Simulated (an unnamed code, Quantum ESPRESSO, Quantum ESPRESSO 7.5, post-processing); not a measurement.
# Ta(110), 5 layers: capacitance across a vacuum gap

How does the Fermi level of Ta(110), 5 layers move as charge is added against a counter-electrode?

Method: plane-wave DFT, PBE, GBRV ultrasoft pseudopotentials (geometry by the unnamed code with PAW datasets; geometry under PBE), in Quantum ESPRESSO 7.5.

**What experiment says.**

For Ta (clean (110) face), “Anisotropic work function of elemental crystals” (2019, arxiv:1902.07811) quotes earlier work: work function (clean (110) face) 4.74 eV.

Most raw output is cut from this account.

**1. The structure**

The cell holds 5 atoms: 5 Ta. Cell: a = 2.867 Å, b = 2.867 Å, c = 24.362 Å, α = 90.0°, β = 90.0°, γ = 70.5°. It derives from Ta. Vacuum lies along c.

**2. Geometry from the unnamed code**

The geometry comes first, from a plane-wave PAW code, so that the later runs on this slab share one structure.

input.yaml reads:

```yaml
crystal:
  lattice:
    - [2.3405234457, -1.655, 0.0]
    - [2.3405234457, 1.655, 0.0]
    - [0.0, 0.0, 24.3620937829]
  atoms:
    - { symbol: Ta, position: [0.0, 0.0, 0.3078553127] }
    - { symbol: Ta, position: [0.5, 0.5, 0.4039276564] }
    - { symbol: Ta, position: [0.0, 0.0, 0.5] }
    - { symbol: Ta, position: [0.5, 0.5, 0.5960723436] }
    - { symbol: Ta, position: [0.0, 0.0, 0.6921446873] }
kpoints:
  mp_grid: { grid: [10, 10, 1] }
hamiltonian:
  xc: pbe
scf:
  occupations: { method: fermi_dirac, width: 0.1 }
  convergence: { dr2_threshold: 1.0e-08 }
efield:
  axis: 3
  dipole_correction: true
  ramp_position: 0.97
  ramp_width: 0.04
relax:
  f_tol: 0.01
  constraints: [{ sites: [0, 1, 2] }]
output:
  write_potential: true
  write_density: true
  volumetric_format: npy
```

Command:

```console
$ dft run input.yaml --threads 4 --pin off --max-ram 8192MiB --backend cpu --events-out ev --progress --plain --runs-dir out
```

Wall time 14 s (4 threads of Intel Xeon 6975P-C (Granite Rapids), shared host); peak memory 0.6 GiB.

Relaxation path:

| step | energy less that of the first step (eV) | largest force component (eV/Å) |
| --- | --- | --- |
| 1 | 0.0000 | 0.4739 |
| 2 | 0.0451 | 1.0469 |
| 3 | -0.0211 | 0.0344 |
| 4 | -0.0212 | 0.0021 |

Relaxation step 2 was tried and not accepted.

The atoms that moved most (Å):

| atom | dx | dy | dz | length |
| --- | --- | --- | --- | --- |
| Ta5 | 0.000 | 0.000 | -0.069 | 0.069 |
| Ta4 | 0.000 | 0.000 | 0.023 | 0.023 |

The relaxed structure:

```cif
data_structure
_symmetry_space_group_name_H-M 'P 1'
_symmetry_Int_Tables_number 1
_cell_length_a 2.8665
_cell_length_b 2.8665
_cell_length_c 24.3621
_cell_angle_alpha 90.000
_cell_angle_beta 90.000
_cell_angle_gamma 70.529
_cell_volume 188.74
loop_
_atom_site_label
_atom_site_type_symbol
_atom_site_fract_x
_atom_site_fract_y
_atom_site_fract_z
_atom_site_occupancy
Ta1 Ta 0.00000 0.00000 0.30786 1
Ta2 Ta 0.50000 0.50000 0.40393 1
Ta3 Ta 0.00000 0.00000 0.50000 1
Ta4 Ta 0.50000 0.50000 0.59701 1
Ta5 Ta 0.00000 0.00000 0.68933 1
```

The relaxation lowers the energy by 4 meV an atom. Held were the atoms numbered 1, 2 and 3; the forces quoted are those on the free ones.

Numbers from this step:

```
free energy                     : -49659.0471 eV
energy at zero smearing         : -49658.9336 eV
smearing term TS                : 0.2271 eV
Fermi energy                    : 6.594 eV
symmetry operations             : 4
work function of the upper face : 4.743 eV
work function of the lower face : 4.796 eV
dipole along the normal         : 0.002267 e·Å
```

**3. Self-consistent run: charge -0.0232 e**

ESM with bc3 puts vacuum below and a metal electrode at the cell's upper end, z = c/2, which holds the counter charge and sets the zero of potential. tot_charge counts missing electrons, so a negative value adds electrons. The energies and forces that the log prints for charged cells are not used here.

Level of this step: plane-wave DFT, PBE, GBRV ultrasoft pseudopotentials (Quantum ESPRESSO 7.5).

q0.in reads:

```
&control
  prefix = 'q0'
  outdir = './out'
  pseudo_dir = './pseudo'
  calculation = 'scf'
  tprnfor = .true.
/
&system
  ibrav = 0
  nat = 5
  ntyp = 1
  ecutwfc = 40
  ecutrho = 200
  occupations = 'smearing'
  smearing = 'mv'
  degauss = 0.02
  assume_isolated = 'esm'
  esm_bc = 'bc3'
  tot_charge = -0.0232
/
&electrons
  conv_thr = 1e-08
  mixing_beta = 0.4
  electron_maxstep = 120
  mixing_mode = 'local-TF'
/
ATOMIC_SPECIES
  Ta  180.9479  ta_pbe_v1.uspp.F.UPF
CELL_PARAMETERS angstrom
  2.34052344570000 -1.65500000000000 0.00000000000000
  2.34052344570000 1.65500000000000 0.00000000000000
  0.00000000000000 0.00000000000000 24.36209378290000
ATOMIC_POSITIONS crystal
  Ta  0.000000000000 0.000000000000 -0.129165762997
  Ta  0.500000000000 0.500000000000 -0.033093419297
  Ta  0.000000000000 0.000000000000 0.062978924303
  Ta  0.500000000000 0.500000000000 0.159989652351
  Ta  0.000000000000 0.000000000000 0.252307888085
K_POINTS automatic
  10 10 1 0 0 0
```

Command:

```console
$ OMP_NUM_THREADS=1 mpirun -n 4 pw.x -nk 4 -in q0.in > q0.out
```

This step gave:

| Quantity | Value |
| --- | --- |
| Fermi energy | -2.706 eV |
| vacuum line at the lower end of the cell, over the Fermi level | 4.831 eV |
| slope of the potential above | -0.5391 eV/Å |
| vacuum line at the upper end of the cell, over the Fermi level | 2.708 eV |

The potential energy, planar mean oscillates, so the rows of the table below give means over windows of 2.37 Å about each position, cut where the curve ends. Its maxima inside the range that stand out by 2 % of the span (Å: eV): -2.0: -1.33, 0.3: -1.29, 2.7: -1.11, 5.1: -2.15, 8.7: 4.31. Its minima: -3.4: -7.91, -0.8: -7.73, 1.6: -7.60, 3.8: -7.71, 6.3: -7.92.

Electrostatic potential energy of an electron; zero at the Fermi level. The potential energy, planar mean by z; means over each step:

| z (Å) | potential energy, planar mean (eV) |
| --- | --- |
| -10.99 | 4.83 |
| -8.62 | 4.83 |
| -6.26 | 4.67 |
| -3.89 | -3.30 |
| -1.52 | -5.38 |
| 0.85 | -5.33 |
| 3.22 | -5.28 |
| 5.59 | -5.82 |
| 7.96 | 2.07 |
| 10.33 | 3.68 |

The run needed 35 iterations to bring the estimated error under 1e-08 Ry.

Inside the slab this potential holds the local part of the pseudopotentials, which can be repulsive at the nuclei; only its value in the vacuum has a meaning of its own.

Gauss's law asks for a slope of 180.95 q/A = -0.542 eV/Å in the gap; the run gives -0.539.

**4. SCF with pw.x: charge -0.0116 e**

The charge is stepped; where the run before has converged, its density is the start.

q1.in, as its differences from the input of step 3:

```diff
@@ -1,3 +1,3 @@
 &control
-  prefix = 'q0'
+  prefix = 'q1'
   outdir = './out'
@@ -18,3 +18,3 @@
   esm_bc = 'bc3'
-  tot_charge = -0.0232
+  tot_charge = -0.0116
 /
@@ -25,2 +25,3 @@
   mixing_mode = 'local-TF'
+  startingpot = 'file'
 /
```

Command:

```console
$ cp -r out/q0.save out/q1.save
$ OMP_NUM_THREADS=1 mpirun -n 4 pw.x -nk 4 -in q1.in > q1.out
```

Read from the output:

* Fermi energy: -3.726 eV
* vacuum line at the lower end of the cell, over the Fermi level: 4.836 eV
* slope of the potential above: -0.2694 eV/Å
* vacuum line at the upper end of the cell, over the Fermi level: 3.727 eV

The electrode's potential over the Fermi level goes from 2.708 to 3.727 eV, the far face's from 4.831 to 4.836 eV.

**5. Ground state**

q2.in, as its differences from the input of step 4:

```diff
@@ -1,3 +1,3 @@
 &control
-  prefix = 'q1'
+  prefix = 'q2'
   outdir = './out'
@@ -18,3 +18,3 @@
   esm_bc = 'bc3'
-  tot_charge = -0.0116
+  tot_charge = 0.0
 /
```

Command:

```console
$ cp -r out/q1.save out/q2.save
$ OMP_NUM_THREADS=1 mpirun -n 4 pw.x -nk 4 -in q2.in > q2.out
```

This step gave:

* Fermi energy: -4.770 eV
* vacuum line at the lower end of the cell, over the Fermi level: 4.833 eV
* slope of the potential above: 5.64e-4 eV/Å
* vacuum line at the upper end of the cell, over the Fermi level: 4.771 eV

The run needed 29 iterations to bring the estimated error under 1e-08 Ry.

The electrode's potential over the Fermi level goes from 3.727 to 4.771 eV, the far face's from 4.836 to 4.833 eV.

**6. Self-consistent run: charge 0.0116 e**

q3.in, as its differences from the input of step 5:

```diff
@@ -1,3 +1,3 @@
 &control
-  prefix = 'q2'
+  prefix = 'q3'
   outdir = './out'
@@ -18,3 +18,3 @@
   esm_bc = 'bc3'
-  tot_charge = 0.0
+  tot_charge = 0.0116
 /
```

Command:

```console
$ cp -r out/q2.save out/q3.save
$ OMP_NUM_THREADS=1 mpirun -n 4 pw.x -nk 4 -in q3.in > q3.out
```

This step gave:

```
Fermi energy                                                   : -5.833 eV
vacuum line at the lower end of the cell, over the Fermi level : 4.826 eV
slope of the potential above                                   : 0.2707 eV/Å
vacuum line at the upper end of the cell, over the Fermi level : 5.832 eV
```

The electrode's potential over the Fermi level goes from 4.771 to 5.832 eV, the far face's from 4.833 to 4.826 eV.

**7. SCF with pw.x: charge 0.0232 e**

q4.in, as its differences from the input of step 6:

```diff
@@ -1,3 +1,3 @@
 &control
-  prefix = 'q3'
+  prefix = 'q4'
   outdir = './out'
@@ -18,3 +18,3 @@
   esm_bc = 'bc3'
-  tot_charge = 0.0116
+  tot_charge = 0.0232
 /
```

Command:

```console
$ cp -r out/q3.save out/q4.save
$ OMP_NUM_THREADS=1 mpirun -n 4 pw.x -nk 4 -in q4.in > q4.out
```

This step gave:

* Fermi energy: -6.910 eV
* vacuum line at the lower end of the cell, over the Fermi level: 4.832 eV
* slope of the potential above: 0.5409 eV/Å
* vacuum line at the upper end of the cell, over the Fermi level: 6.909 eV

The electrode's potential over the Fermi level goes from 5.832 to 6.909 eV, the far face's from 4.826 to 4.832 eV.

**8. SCF with pw.x: charge 0.0465 e**

q5.in, as its differences from the input of step 7:

```diff
@@ -1,3 +1,3 @@
 &control
-  prefix = 'q4'
+  prefix = 'q5'
   outdir = './out'
@@ -18,3 +18,3 @@
   esm_bc = 'bc3'
-  tot_charge = 0.0232
+  tot_charge = 0.0465
 /
```

Command:

```console
$ cp -r out/q4.save out/q5.save
$ OMP_NUM_THREADS=1 mpirun -n 4 pw.x -nk 4 -in q5.in > q5.out
```

This step gave:

```
Fermi energy                                                   : -9.117 eV
vacuum line at the lower end of the cell, over the Fermi level : 4.818 eV
slope of the potential above                                   : 1.084 eV/Å
vacuum line at the upper end of the cell, over the Fermi level : 9.115 eV
```

The electrode's potential over the Fermi level goes from 6.909 to 9.115 eV, the far face's from 4.832 to 4.818 eV.

Gauss's law asks for a slope of 180.95 q/A = 1.086 eV/Å in the gap; the run gives 1.084.

Each curve counts from the Fermi level of its own run.

The potential energy (potential at -0.0232 e) oscillates, so the rows of the table below give means over windows of 2.37 Å about each position, cut where the curve ends. Its maxima inside the range that stand out by 2 % of the span (Å: eV): -2.0: -1.33, 0.3: -1.29, 2.7: -1.11, 5.1: -2.15, 8.7: 4.31. Its minima: -3.4: -7.91, -0.8: -7.73, 1.6: -7.60, 3.8: -7.71, 6.3: -7.92.

The runs together. Potential energy against z; means over each step:

| z (Å) | potential at -0.0232 e (eV) | potential at -0.0116 e (eV) | potential at 0 e (eV) | potential at 0.0116 e (eV) | potential at 0.0232 e (eV) | potential at 0.0465 e (eV) |
| --- | --- | --- | --- | --- | --- | --- |
| -10.99 | 4.83 | 4.84 | 4.83 | 4.83 | 4.83 | 4.82 |
| -8.62 | 4.83 | 4.83 | 4.83 | 4.83 | 4.83 | 4.82 |
| -6.26 | 4.67 | 4.68 | 4.68 | 4.67 | 4.68 | 4.66 |
| -3.89 | -3.30 | -3.29 | -3.29 | -3.30 | -3.29 | -3.30 |
| -1.52 | -5.38 | -5.37 | -5.37 | -5.38 | -5.37 | -5.38 |
| 0.85 | -5.33 | -5.33 | -5.32 | -5.33 | -5.33 | -5.33 |
| 3.22 | -5.28 | -5.28 | -5.28 | -5.28 | -5.28 | -5.28 |
| 5.59 | -5.82 | -5.82 | -5.81 | -5.82 | -5.82 | -5.82 |
| 7.96 | 2.07 | 2.12 | 2.17 | 2.23 | 2.29 | 2.43 |
| 10.33 | 3.68 | 4.21 | 4.76 | 5.32 | 5.90 | 7.11 |

**9. Potential against charge, and the capacitance**

Read from the output:

```
mean capacitance (straight-line fit) : 2.248 μF/cm²
effective gap ε₀/C                   : 3.939 Å
```

The electrode's potential less the Fermi level by charge of the slab:

| charge of the slab (1e13 e/cm²) | electrode's potential less the Fermi level (eV) |
| --- | --- |
| -2.99 | 2.71 |
| -1.50 | 3.73 |
| 0.00 | 4.77 |
| 1.50 | 5.83 |
| 2.99 | 6.91 |
| 6.00 | 9.11 |

Differential capacitance against charge of the slab:

| charge of the slab (1e13 e/cm²) | differential capacitance (μF/cm²) |
| --- | --- |
| -2.25 | 2.35 |
| -0.75 | 2.30 |
| 0.75 | 2.26 |
| 2.25 | 2.23 |
| 4.50 | 2.18 |

**10. Self-consistent run: constant Fermi level -5.5 eV**

GC-SCF turns the question round: the Fermi level is set (gcscf_mu, against the electrode) and the charge is found.

mu0.in, as its differences from the input of step 8:

```diff
@@ -1,3 +1,3 @@
 &control
-  prefix = 'q5'
+  prefix = 'mu0'
   outdir = './out'
@@ -18,10 +18,14 @@
   esm_bc = 'bc3'
-  tot_charge = 0.0465
+  lgcscf = .true.
+  gcscf_mu = -5.5
+  gcscf_conv_thr = 0.001
 /
 &electrons
-  conv_thr = 1e-08
-  mixing_beta = 0.4
-  electron_maxstep = 120
-  mixing_mode = 'local-TF'
-  startingpot = 'file'
+  conv_thr = 1e-09
+  mixing_beta = 0.2
+  electron_maxstep = 160
+  mixing_mode = 'TF'
+  diagonalization = 'rmm-davidson'
+  diago_rmm_conv = .false.
+  diago_full_acc = .true.
 /
```

Command:

```console
$ OMP_NUM_THREADS=1 mpirun -n 4 pw.x -nk 4 -in mu0.in > mu0.out
```

This step gave:

```
Fermi energy                                                   : -5.5 eV
charge found by GC-SCF                                         : 0.007989 e
vacuum line at the lower end of the cell, over the Fermi level : 4.826 eV
slope of the potential above                                   : 0.1866 eV/Å
vacuum line at the upper end of the cell, over the Fermi level : 5.500 eV
```

Electrostatic potential energy of an electron; zero at the Fermi level. Potential energy, planar mean against z:

| z (Å) | potential energy, planar mean (eV) |
| --- | --- |
| -12.0 | 4.83 |
| -11.5 | 4.83 |
| -11.0 | 4.83 |
| -10.5 | 4.83 |
| -10.0 | 4.83 |
| -9.5 | 4.83 |
| -9.0 | 4.83 |
| -8.5 | 4.83 |
| -8.0 | 4.83 |
| -7.5 | 4.82 |
| -7.0 | 4.82 |
| -6.5 | 4.80 |
| -6.0 | 4.73 |
| -5.5 | 4.51 |
| -5.0 | 3.83 |
| -4.5 | 1.81 |
| -4.0 | -3.68 |
| -3.5 | -7.80 |
| -3.0 | -7.75 |
| -2.5 | -5.69 |
| -2.0 | -1.34 |
| -1.5 | -5.19 |
| -1.0 | -7.68 |
| -0.5 | -7.52 |
| 0.0 | -3.97 |
| 0.5 | -1.82 |
| 1.0 | -6.48 |
| 1.5 | -7.59 |
| 2.0 | -6.91 |
| 2.5 | -2.23 |
| 3.0 | -2.91 |
| 3.5 | -7.27 |
| 4.0 | -7.69 |
| 4.5 | -6.08 |
| 5.0 | -2.16 |
| 5.5 | -5.77 |
| 6.0 | -7.76 |
| 6.5 | -7.78 |
| 7.0 | -3.67 |
| 7.5 | 1.75 |
| 8.0 | 3.80 |
| 8.5 | 4.53 |
| 9.0 | 4.82 |
| 9.5 | 4.98 |
| 10.0 | 5.09 |
| 10.5 | 5.18 |
| 11.0 | 5.28 |
| 11.5 | 5.37 |
| 12.0 | 5.47 |

Gauss's law asks for a slope of 180.95 q/A = 0.187 eV/Å in the gap; the run gives 0.187.

**11. Self-consistent run: constant Fermi level -5.0 eV**

mu1.in, as its differences from the input of step 10:

```diff
@@ -1,3 +1,3 @@
 &control
-  prefix = 'mu0'
+  prefix = 'mu1'
   outdir = './out'
@@ -19,3 +19,3 @@
   lgcscf = .true.
-  gcscf_mu = -5.5
+  gcscf_mu = -5.0
   gcscf_conv_thr = 0.001
```

Command:

```console
$ OMP_NUM_THREADS=1 mpirun -n 4 pw.x -nk 4 -in mu1.in > mu1.out
```

Numbers from this step:

```
Fermi energy                                                   : -5.000 eV
charge found by GC-SCF                                         : 0.002538 e
vacuum line at the lower end of the cell, over the Fermi level : 4.823 eV
slope of the potential above                                   : 0.05965 eV/Å
vacuum line at the upper end of the cell, over the Fermi level : 5.000 eV
```

Gauss's law asks for a slope of 180.95 q/A = 0.059 eV/Å in the gap; the run gives 0.060.

(Continued in part 2 of 2.)

[Logs are printed without paths, hosts, clocks, repeated set-up lines and the standing remarks that a program may print on its own settings, such as how far it seeks lower states.]

[Hosts, paths, dates, database ids (printed as entryN), source tags and the programs' standing remarks are cut or masked in the printed files.]

[Maps of the electrostatic potential energy from the unnamed code leave out the sawtooth potential of an applied field or a dipole correction, so their vacuum need not be flat; planar profiles and work functions include it.]
